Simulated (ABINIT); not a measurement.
# WSe2 (P6_3/mmc): Bethe-Salpeter spectra with ABINIT

Wanted: excitons and ε₂ of WSe2 (P6_3/mmc), with cost.

Method: PBE and many-body steps on it, plane waves, in ABINIT 10.8.3.

The database entry behind the starting cell differs from later determinations by our own check (a about 0.2 % long), so it need not match the best structure at ambient conditions.

### 1. The starting structure

It takes space group P6_3/mmc (No. 194, hexagonal). Conventional cell: a = 3.290 Å, b = 3.290 Å, c = 12.970 Å, α = 90.00°, β = 90.00°, γ = 120.00°. Nearest to W lie 6 Se at 2.53 Å. Se has 3 W at 2.53 Å nearest. Farther neighbours and most contacts between anions are not listed.

The cell and positions come from the Crystallography Open Database and are kept as given unless a step says otherwise. Spin-orbit coupling is left out unless a step names it.

### 2. Empty states on the mesh, 3×3×1 mesh, 159 bands

This step: ABINIT 10.8.3; DFT, PBE, plane waves, norm-conserving pseudopotentials.

The sums over transitions need many empty states on a uniform mesh; this step solves for them.

run.abi

```
acell 3*1.0 Angstrom
rprim 
  3.290000000028 -0.000000000007 0.000000000000
  -1.645000000008 2.849223578479 0.000000000000
  0.000000000000 0.000000000000 12.970000000000
ntypat 2
znucl 74 34
natom 6
typat 1 1 2 2 2 2
xred 
  0.333333333333 0.666666666667 0.250000000000
  0.666666666667 0.333333333333 0.750000000000
  0.333333333333 0.666666666667 0.621000000000
  0.666666666667 0.333333333333 0.121000000000
  0.333333333333 0.666666666667 0.879000000000
  0.666666666667 0.333333333333 0.379000000000
pp_dirpath "pseudos"
pseudos "W.upf, Se.upf"
ecut 58
ngkpt 3 3 1
nshiftk 1
shiftk 0 0 0
kptopt 1
chksymbreak 0
iscf -2
irdden 1
istwfk *1
nband 159
nbdbuf 14
tolwfr 1e-09
nstep 60
prtvol 0
indata_prefix "in"
outdata_prefix "out"
tmpdata_prefix "tmp"
```

The run is started by

```bash
> OMP_NUM_THREADS=1 mpirun -n 3 abinit run.abi > log
```

Numbers of over 12 decimals in the logs are rounded to 6 here.

The program printed:

```text
.Version 10.8.3 of ABINIT. v10.8.2 released Aug 2026.

 Symmetries : space group P6_3/m m c (#194); Bravais hP (primitive hexag.)
[... echo of the input left out ...]
== DATASET  1 ==================================================================
-   mpi_nproc: 3, omp_nthreads: 1 (-1 if OMP is not activated)

--- !DatasetInfo
iteration_state: {dtset: 1, }
dimensions: {natom: 6, nkpt: 3, mband: 159, nsppol: 1, nspinor: 1, nspden: 1, mpw: 17365, }
cutoff_energies: {ecut:  58.0, pawecutdg:  -1.0, }
[...]
1.66031    1.66309    1.72697    1.72697    1.75421    1.75421    1.76927    1.84179
   1.84179    1.86368    1.86476    1.86769    1.87383    1.88050    1.88303    1.88303
   1.89123    1.89123    1.90518    1.92452    1.92466    1.93284    1.93300
 prteigrs : prtvol=0 or 1, do not print more k-points.

== END DATASET(S) ==============================================================
================================================================================

 -outvars: echo values of variables after computation  --------
            nband         159
             nkpt           3
          spgroup         194
 [... the other variables as echoed above ...]

 Calculation completed.
```

The job ended after 2.9 min (3 MPI ranks of Arm Neoverse V1, shared host; peak memory 0.47 GiB).

Numbers from this step:

| Item | Value |
| --- | --- |
| gap | 1.330 eV |
| k of the valence top | 0, 0, 0 |
| k of the conduction bottom | 0.3333, 0.3333, 0 |
| least direct gap | 1.524 eV |
| k points computed | 3 |
| lowest point of the top converged band, above the valence top | 35.87 eV |

On this mesh the gap is 1.330 eV.

The density comes from a self-consistent run that is not shown.

### 3. Screening, 3×3×1 mesh, 145 bands, screening to 98 eV

The RPA dielectric matrix is built and inverted for each q.

This step: RPA screening on PBE, plane waves, norm-conserving pseudopotentials.

Edit run.abi of step 2 so:

```diff
@@ -24,10 +24,11 @@
 chksymbreak 0
-iscf -2
-irdden 1
 istwfk *1
-nband 159
-nbdbuf 14
-tolwfr 1e-09
-nstep 60
-prtvol 0
+occopt 1
+irdwfk 1
+optdriver 3
+nband 145
+ecuteps 3.6
+inclvkb 2
+awtr 1
+symchi 1
 indata_prefix "in"
```

The run is started by

```bash
> OMP_NUM_THREADS=1 mpirun -n 4 abinit run.abi > log
```

The program printed:

```text
.Version 10.8.3 of ABINIT. v10.8.2 released Aug 2026.

 Symmetries : space group P6_3/m m c (#194); Bravais hP (primitive hexag.)
[... echo of the input left out ...]
== DATASET  1 ==================================================================
-   mpi_nproc: 4, omp_nthreads: 1 (-1 if OMP is not activated)

--- !DatasetInfo
iteration_state: {dtset: 1, }
dimensions: {natom: 6, nkpt: 3, mband: 145, nsppol: 1, nspinor: 1, nspden: 1, mpw: 17365, }
cutoff_energies: {ecut:  58.0, pawecutdg:  -1.0, }
[...]
--------------------------------------------------------------------------------
[... chi0 elements left out ...]
 For q-point:  0.000010 0.000020 0.000030
  dielectric constant =  18.9363
  dielectric constant without local fields =  21.0034

  Average fulfillment of the sum rule on Im[epsilon] for q-point    1 :     36.63  [%]
[... wings left out ...]
  q-point number  2        q = ( 0.333333, 0.000000, 0.000000) [r.l.u.]
--------------------------------------------------------------------------------
[... chi0 elements left out ...]
  Average fulfillment of the sum rule on Im[epsilon] for q-point    2 :     34.22  [%]

 [... 1 further q-points ...]
```

Elapsed: 98 s, on 4 MPI ranks; peak memory 2.4 GiB; 6.5 min of CPU time.

Numbers from this step:

| Quantity | Value |
| --- | --- |
| ε∞ with local fields, on this mesh, along the program's q direction | 18.94 |
| the same without local fields | 21.00 |
| plasma frequency | 37.50 eV |
| plane waves in the screening matrix | 279 |

Local fields lower ε∞ by 10 %. On a Γ-centred mesh this coarse the value itself is usually too large, while a short band sum pulls it down.

### 4. Self-energy, 3×3×1 mesh, 145 bands, screening to 98 eV

The self-energy is evaluated for the states that the input lists, and the levels follow from it, in one-shot runs by the linearised quasiparticle equation.

This step: G0W0 on PBE, plane waves, norm-conserving pseudopotentials.

Edit run.abi of step 3 so:

```diff
@@ -27,8 +27,17 @@
 irdwfk 1
-optdriver 3
+optdriver 4
 nband 145
+gwcalctyp 0
+ecutsigx 58
+symsigma 1
+nkptgw 2
+kptgw 
+  0.0000000000 0.0000000000 0.0000000000
+  0.3333333333 0.3333333333 0.0000000000
+bdgw 
+  61 64
+  61 64
 ecuteps 3.6
-inclvkb 2
-awtr 1
-symchi 1
+irdscr 1
+ppmodel 1
 indata_prefix "in"
```

The program printed:

```text
.Version 10.8.3 of ABINIT. v10.8.2 released Aug 2026.

 Symmetries : space group P6_3/m m c (#194); Bravais hP (primitive hexag.)
[... echo of the input left out ...]
== DATASET  1 ==================================================================
-   mpi_nproc: 4, omp_nthreads: 1 (-1 if OMP is not activated)

--- !DatasetInfo
iteration_state: {dtset: 1, }
dimensions: {natom: 6, nkpt: 3, mband: 145, nsppol: 1, nspinor: 1, nspden: 1, mpw: 17365, }
cutoff_energies: {ecut:  58.0, pawecutdg:  -1.0, }
[...]
Band     E0 <VxcDFT>   SigX SigC(E0)      Z dSigC/dE  Sig(E)    E-E0       E
[...]
63  11.158 -16.260 -11.196  -3.700   0.793  -0.261 -15.179   1.081  12.239
       64  11.158 -16.260 -11.196  -3.700   0.793  -0.261 -15.179   1.081  12.239

== END DATASET(S) ==============================================================
================================================================================

 -outvars: echo values of variables after computation  --------
           etotal      0.0000000000E+00
            nband         145
             nkpt           3
          spgroup         194
 [... the other variables as echoed above ...]

 Calculation completed.
```

The job ended after 14 s (4 MPI ranks; peak memory 1.9 GiB; 57 s of CPU time).

Numbers from this step:

- G0W0 gap on the points computed: 1.892 eV
- starting gap on the mesh: 1.330 eV
- k of the valence top: 0, 0, 0
- k of the conduction bottom: 0.3333, 0.3333, 0
- least direct G0W0 gap on the computed points: 2.155 eV

The gap on the mesh goes from 1.33 eV to 1.89 eV, a correction of +0.56 eV.

The gap opens by 0.562 eV; the next steps shift the empty bands rigidly by 0.562 eV. The least direct G0W0 gap is 2.155 eV, so this shift leaves the direct transitions −0.07 eV off.

### 5. Excitons

Optical absorption needs the electron-hole interaction, solved here in a basis of vertical transitions on the mesh.

This step: Bethe-Salpeter equation on PBE with a scissors shift, plane waves, norm-conserving pseudopotentials.

Edit run.abi of step 4 so:

```diff
@@ -27,17 +27,17 @@
 irdwfk 1
-optdriver 4
-nband 145
-gwcalctyp 0
-ecutsigx 58
-symsigma 1
-nkptgw 2
-kptgw 
-  0.0000000000 0.0000000000 0.0000000000
-  0.3333333333 0.3333333333 0.0000000000
-bdgw 
-  61 64
-  61 64
+optdriver 99
+bs_calctype 1
+mbpt_sciss 0.562 eV
+bs_loband 51
+nband 73
+bs_exchange_term 1
+bs_coulomb_term 11
+bs_coupling 0
+bs_algorithm 1
+bs_freq_mesh 0 8 0.05 eV
+zcut 0.15 eV
 ecuteps 3.6
+ecutwfn 29
+inclvkb 2
 irdscr 1
-ppmodel 1
 indata_prefix "in"
```

The program printed:

```text
.Version 10.8.3 of ABINIT. v10.8.2 released Aug 2026.

 Symmetries : space group P6_3/m m c (#194); Bravais hP (primitive hexag.)
[... echo of the input left out ...]
== DATASET  1 ==================================================================
-   mpi_nproc: 4, omp_nthreads: 1 (-1 if OMP is not activated)

--- !DatasetInfo
iteration_state: {dtset: 1, }
dimensions: {natom: 6, nkpt: 3, mband: 73, nsppol: 1, nspinor: 1, nspden: 1, mpw: 6137, }
cutoff_energies: {ecut:  29.0, pawecutdg:  -1.0, }
electrons: {nelect:   1.24000000E+02, charge:   0.00000000E+00, occopt:   1.00000000E+00, tsmear:   1.00000000E-02, }

 Exciton: Calculation of dielectric properties by solving the Bethe-Salpeter equation
 in frequency domain and reciprocal space on a transitions basis set.
 Based on a program developed by L. Reining, V. Olevano, F. Sottile,
 S. Albrecht, and G. Onida. Incorporated in ABINIT by M. Giantomassi.

.Using double precision arithmetic ; gwpc =  8

[... cell and pseudopotentials left out ...]
--------------------------------------------------------------------------------

 ==== K-mesh for the wavefunctions ====
 Number of points in the irreducible wedge :     3
[... list of points left out ...]
 Together with 24 symmetry operations and time-reversal symmetry
 yields     9 points in the full Brillouin Zone.

 ==== Q-mesh for the screening function ====
 Number of points in the irreducible wedge :     3
[... list of points left out ...]
 Together with 24 symmetry operations and time-reversal symmetry
 yields     9 points in the full Brillouin Zone.

 vcoul_init : cutoff-mode = AUXILIARY_FUNCTION
 q-points for optical limit:   1
     1)      0.000010    0.000020    0.000030
 setmesh: FFT mesh size selected  =    20x   20x   90
          total number of points  =        36000

 ==== Fundamental parameters for the solution of the Bethe-Salpeter equation: ====
 Algorithm: Direct diagonalization.
 Dimension of the v, W matrices,  npweps  = 279
 Cutoff for the wavefunctions,    npwwfn  = 6137
 Number of k-points in the IBZ,   nkibz   = 3
 Highest empty band included,     nband   = 73
 === Spin UP ===
 Number of resonant transitions          1188
 Lowest occupied state                   51
 Highest occupied state                  62
 Lowest unoccupied state                 63
 Highest unoccupied state                73
 Minimum frequency [eV]           Emin    =   0.00
 Maximum frequency [eV]           Emax    =   8.00
 Frequency step [eV]              dE      =   0.05
 Lorentzian broadening [eV]       eta     =   0.15
 RPA L0 with KS energies and KS wavefunctions
 Scissors operator energy [eV] =          0.56
 Local fields effects (v term) included
 Excitonic effects (W term) included
 Full W_GG' included
 W is read from an external SCR file
 Resonant-only calculation (Hermitian case)

 Calculating epsilon_Macro(q-->0,w), along the following directions:
 q = (  0.856930  0.000000  0.000000) [r.l.u.]
 q = (  0.000000  0.856930  0.000000) [r.l.u.]
 q = (  0.000000  0.000000  3.900848) [r.l.u.]
 q = (  0.989498 -0.494749  0.000000) [r.l.u.]
 q = ( -0.000000  0.856930  0.000000) [r.l.u.]
 q = (  0.000000  0.000000  3.900848) [r.l.u.]
 Number of electrons calculated from density =  123.7843; Expected =  124.0000
 average of density, n =  0.150871
 r_s =    1.1653
 omega_plasma =   37.4679 [eV]

. Writing resonant excitonic Hamiltonian on file out_BSR; file size=   0.01 [Gb].
 Direct diagonalization of the resonant excitonic Hamiltonian, Matrix size= 1188
. Using LAPACK sequential version.
 Excitonic eigenvalues in eV up to n=   32
   1.78509   1.78633   1.78849   1.78971   2.28135   2.28143   2.28146   2.28154
   2.42074   2.45466   2.65117   2.72850   2.95761   2.95762   3.00610   3.00611
   3.06904   3.06905   3.26182   3.26183   3.30262   3.30322   3.30652   3.32160
   3.32297   3.32366   3.34219   3.34240   3.35939   3.35952   3.41143   3.42886

 First excitonic eigenvalue=    1.79 [eV]
 Last  excitonic eigenvalue=   31.51 [eV]

 GW  direct gap       2.09  0.00 [eV]
 EXC direct gap       1.79  0.00 [eV]
 EXC binding energy   0.30  0.00 [eV]

 Excitonic eigenvalues up to the GW energy gap [eV]
  1 (  1.79  0.00)
  2 (  1.79  0.00)
  3 (  1.79  0.00)
  4 (  1.79  0.00)

 Macroscopic dielectric function:
 omega [eV] <KS_RPA_nlf>  <GW_RPA_nlf>  <BSE>
   0.0000  16.9593   0.0000  14.1838   0.0000  15.4242   0.0000
   0.0500  16.9669   0.0474  14.1873   0.0213  15.4301   0.0360
   0.1000  16.9900   0.0953  14.1978   0.0428  15.4477   0.0723
   0.1500  17.0286   0.1442  14.2154   0.0644  15.4771   0.1091
   0.2000  17.0833   0.1946  14.2401   0.0864  15.5187   0.1468
   0.2500  17.1544   0.2470  14.2721   0.1089  15.5727   0.1858
   0.3000  17.2428   0.3020  14.3115   0.1319  15.6396   0.2263
   0.3500  17.3492   0.3604  14.3587   0.1557  15.7198   0.2687
   0.4000  17.4750   0.4230  14.4137   0.1804  15.8141   0.3136
   0.4500  17.6213   0.4907  14.4769   0.2060  15.9233   0.3613

 Writing KS-RPA macroscopic dielectric function without local fields to file: out_RPA_NLF_MDF
 Writing GW-RPA macroscopic dielectric function without local fields to file: out_GW_NLF_MDF
 Writing EXC Macroscopic dielectric function to file: out_EXC_MDF

== END DATASET(S) ==============================================================
================================================================================

 -outvars: echo values of variables after computation  --------
           etotal      0.0000000000E+00
            nband          73
             nkpt           3
          spgroup         194
 [... the other variables as echoed above ...]

 Calculation completed.
```

It took 2.3 min on 4 MPI ranks; peak memory 0.91 GiB; 9.1 min of CPU time.

Numbers from this step:

* direct gap of the transition levels: 2.086 eV
* transitions in the window: 1188
* first strong exciton (over a fiftieth of the strongest listed): 1.785 eV
* lowest state: 1.785 eV
* binding of the lowest state below the direct gap: 0.3007 eV
* Coulomb term of one mesh cell: 0.2096 eV

The binding is 1.4 times the screened Coulomb term of one mesh cell (0.21 eV), so it is not shown settled.

The lowest state lies at 1.785 eV, 0.301 eV under the direct gap.

Lines within 3 meV are set at the lowest of them, and the highest group, which the list may cut short, is left out. Lines of the exciton spectrum (strongest = 100):

| position (eV) | lines merged | oscillator strength, relative |
| --- | --- | --- |
| 1.785 | 4 | 100 |
| 2.281 | 4 | 4.0 |
| 2.421 | 1 | 0.0 |
| 2.455 | 1 | 4.5 |
| 2.651 | 1 | 0.0 |
| 2.728 | 1 | 0.0 |
| 2.958 | 2 | 0.0 |

The ε₂ has structure finer than the step of the table below, so its rows give means over 0.25 eV, whole bins alone (the curve runs from 0 to 7.95 eV). Peaks (eV: height): BSE 1.800: 37.2, 3.700: 31.9, 5.950: 14.6, 7.350: 11.9; no electron-hole interaction 2.100: 25.9, 4.100: 31.9, 6.200: 19.4, 7.550: 11.4; Kohn-Sham, no shift 1.550: 25.8, 3.550: 31.9, 5.650: 19.4, 7.000: 11.4.

Mean over the three Cartesian directions of q; broadening 0.15 eV; transition window only. Limits: finite bands, cutoff and mesh; no spin-orbit coupling; coarse k mesh; exciton not shown settled in the k mesh. The ε₂ by photon energy; means over each step:

| photon energy (eV) | BSE | no electron-hole interaction | Kohn-Sham, no shift |
| --- | --- | --- | --- |
| 0.25 | 0.188 | 0.110 | 0.250 |
| 0.50 | 0.418 | 0.235 | 0.574 |
| 0.75 | 0.762 | 0.398 | 1.12 |
| 1.00 | 1.40 | 0.642 | 2.37 |
| 1.25 | 3.00 | 1.07 | 7.03 |
| 1.50 | 9.37 | 2.03 | 21.6 |
| 1.75 | 30.0 | 5.19 | 21.2 |
| 2.00 | 14.9 | 18.4 | 9.98 |
| 2.25 | 6.27 | 22.9 | 4.81 |
| 2.50 | 4.59 | 12.6 | 3.83 |
| 2.75 | 3.79 | 5.80 | 5.84 |
| 3.00 | 7.36 | 3.66 | 5.63 |
| 3.25 | 9.53 | 5.60 | 10.3 |
| 3.50 | 19.9 | 5.52 | 26.5 |
| 3.75 | 27.1 | 8.21 | 18.3 |
| 4.00 | 13.2 | 22.8 | 12.4 |
| 4.25 | 10.7 | 22.3 | 11.9 |
| 4.50 | 6.64 | 12.5 | 6.74 |
| 4.75 | 3.34 | 12.7 | 5.99 |
| 5.00 | 2.74 | 7.79 | 8.91 |
| 5.25 | 4.21 | 5.65 | 12.5 |
| 5.50 | 5.78 | 7.97 | 15.3 |
| 5.75 | 8.76 | 12.1 | 16.2 |
| 6.00 | 12.7 | 13.9 | 9.61 |
| 6.25 | 7.12 | 17.5 | 7.78 |
| 6.50 | 4.31 | 10.5 | 7.82 |
| 6.75 | 3.77 | 8.26 | 9.00 |
| 7.00 | 6.33 | 7.44 | 10.7 |
| 7.25 | 10.5 | 8.84 | 8.39 |
| 7.50 | 9.20 | 10.4 | 7.03 |
| 7.75 | 5.05 | 9.30 | 9.87 |

### 6. Triplet (no exchange term)

Edit run.abi of step 5 so:

```diff
@@ -30,5 +30,5 @@
 mbpt_sciss 0.562 eV
-bs_loband 51
-nband 73
-bs_exchange_term 1
+bs_loband 52
+nband 70
+bs_exchange_term 0
 bs_coulomb_term 11
@@ -36,3 +36,3 @@
 bs_algorithm 1
-bs_freq_mesh 0 8 0.05 eV
+bs_freq_mesh 0 6 0.05 eV
 zcut 0.15 eV
```

The program printed:

```text
.Version 10.8.3 of ABINIT. v10.8.2 released Aug 2026.

 Symmetries : space group P6_3/m m c (#194); Bravais hP (primitive hexag.)
[... echo of the input left out ...]
== DATASET  1 ==================================================================
-   mpi_nproc: 4, omp_nthreads: 1 (-1 if OMP is not activated)

--- !DatasetInfo
iteration_state: {dtset: 1, }
dimensions: {natom: 6, nkpt: 3, mband: 70, nsppol: 1, nspinor: 1, nspden: 1, mpw: 6137, }
cutoff_energies: {ecut:  29.0, pawecutdg:  -1.0, }
electrons: {nelect:   1.24000000E+02, charge:   0.00000000E+00, occopt:   1.00000000E+00, tsmear:   1.00000000E-02, }

 Exciton: Calculation of dielectric properties by solving the Bethe-Salpeter equation
 in frequency domain and reciprocal space on a transitions basis set.
 Based on a program developed by L. Reining, V. Olevano, F. Sottile,
 S. Albrecht, and G. Onida. Incorporated in ABINIT by M. Giantomassi.

.Using double precision arithmetic ; gwpc =  8

[... cell and pseudopotentials left out ...]
--------------------------------------------------------------------------------

 ==== K-mesh for the wavefunctions ====
 Number of points in the irreducible wedge :     3
[... list of points left out ...]
 Together with 24 symmetry operations and time-reversal symmetry
 yields     9 points in the full Brillouin Zone.

 ==== Q-mesh for the screening function ====
 Number of points in the irreducible wedge :     3
[... list of points left out ...]
 Together with 24 symmetry operations and time-reversal symmetry
 yields     9 points in the full Brillouin Zone.

 vcoul_init : cutoff-mode = AUXILIARY_FUNCTION
 q-points for optical limit:   1
     1)      0.000010    0.000020    0.000030
 setmesh: FFT mesh size selected  =    20x   20x   90
[...]
Number of electrons calculated from density =  123.7843; Expected =  124.0000
 average of density, n =  0.150871
 r_s =    1.1653
 omega_plasma =   37.4679 [eV]

. Writing resonant excitonic Hamiltonian on file out_BSR; file size=   0.00 [Gb].
 Direct diagonalization of the resonant excitonic Hamiltonian, Matrix size= 792
. Using LAPACK sequential version.
 Excitonic eigenvalues in eV up to n=   32
   1.65318   1.65343   1.65447   1.65472   2.27345   2.27349   2.27352   2.27357
   2.39188   2.41162   2.61747   2.64294   2.92706   2.92706   2.97512   2.97512
   3.02818   3.02820   3.21392   3.21392   3.21908   3.25853   3.25878   3.26034
   3.26075   3.29829   3.29845   3.30128   3.30505   3.30548   3.30599   3.32194

 First excitonic eigenvalue=    1.65 [eV]
 Last  excitonic eigenvalue=   10.63 [eV]

 GW  direct gap       2.09  0.00 [eV]
 EXC direct gap       1.65  0.00 [eV]
 EXC binding energy   0.43  0.00 [eV]

 Excitonic eigenvalues up to the GW energy gap [eV]
  1 (  1.65  0.00)
  2 (  1.65  0.00)
  3 (  1.65  0.00)
  4 (  1.65  0.00)

 Macroscopic dielectric function:
 omega [eV] <KS_RPA_nlf>  <GW_RPA_nlf>  <BSE>
   0.0000  15.6719   0.0000  12.9828   0.0000  15.9742   0.0000
   0.0500  15.6795   0.0471  12.9862   0.0211  15.9817   0.0465
   0.1000  15.7024   0.0947  12.9966   0.0422  16.0043   0.0935
[...]
0.4000  16.1841   0.4204  13.2099   0.1783  16.4794   0.4117
   0.4500  16.3295   0.4878  13.2724   0.2037  16.6222   0.4766

 Writing KS-RPA macroscopic dielectric function without local fields to file: out_RPA_NLF_MDF
 Writing GW-RPA macroscopic dielectric function without local fields to file: out_GW_NLF_MDF
 Writing EXC Macroscopic dielectric function to file: out_EXC_MDF

== END DATASET(S) ==============================================================
================================================================================

 -outvars: echo values of variables after computation  --------
           etotal      0.0000000000E+00
            nband          70
             nkpt           3
          spgroup         194
 [... the other variables as echoed above ...]

 Calculation completed.
```

Wall time 68 s (4 MPI ranks); peak memory 0.81 GiB; 4.5 min of CPU time.

The lowest triplet lies at 1.653 eV; without spin-orbit coupling triplets are dark, so no spectrum is read.

(Continued in part 2 of 3.)

[Paths, hosts, dates, memory and timing lines, banners, echoed tables and standing remarks are left out of the program output.]

[Logs are printed without paths, hosts, clocks, repeated set-up lines and the standing remarks that a program may print on its own settings, such as how far it seeks lower states.]

[Runs of the session that timed out or met a known fault of the program may be left out.]

[Hosts, paths, dates, database ids (printed as entryN), source tags and the programs' standing remarks are cut or masked in the printed files.]

[G0W0 gaps are taken among the corrected bands and points alone; a level outside them can change the order at an edge.]

[Where the unnamed code stands beside ABINIT at settings called matched, ABINIT's density can come from a denser mesh and the files from another edition; pairs whose starting gaps differed by over 0.03 eV were left out, so agreement reads better than it is.]
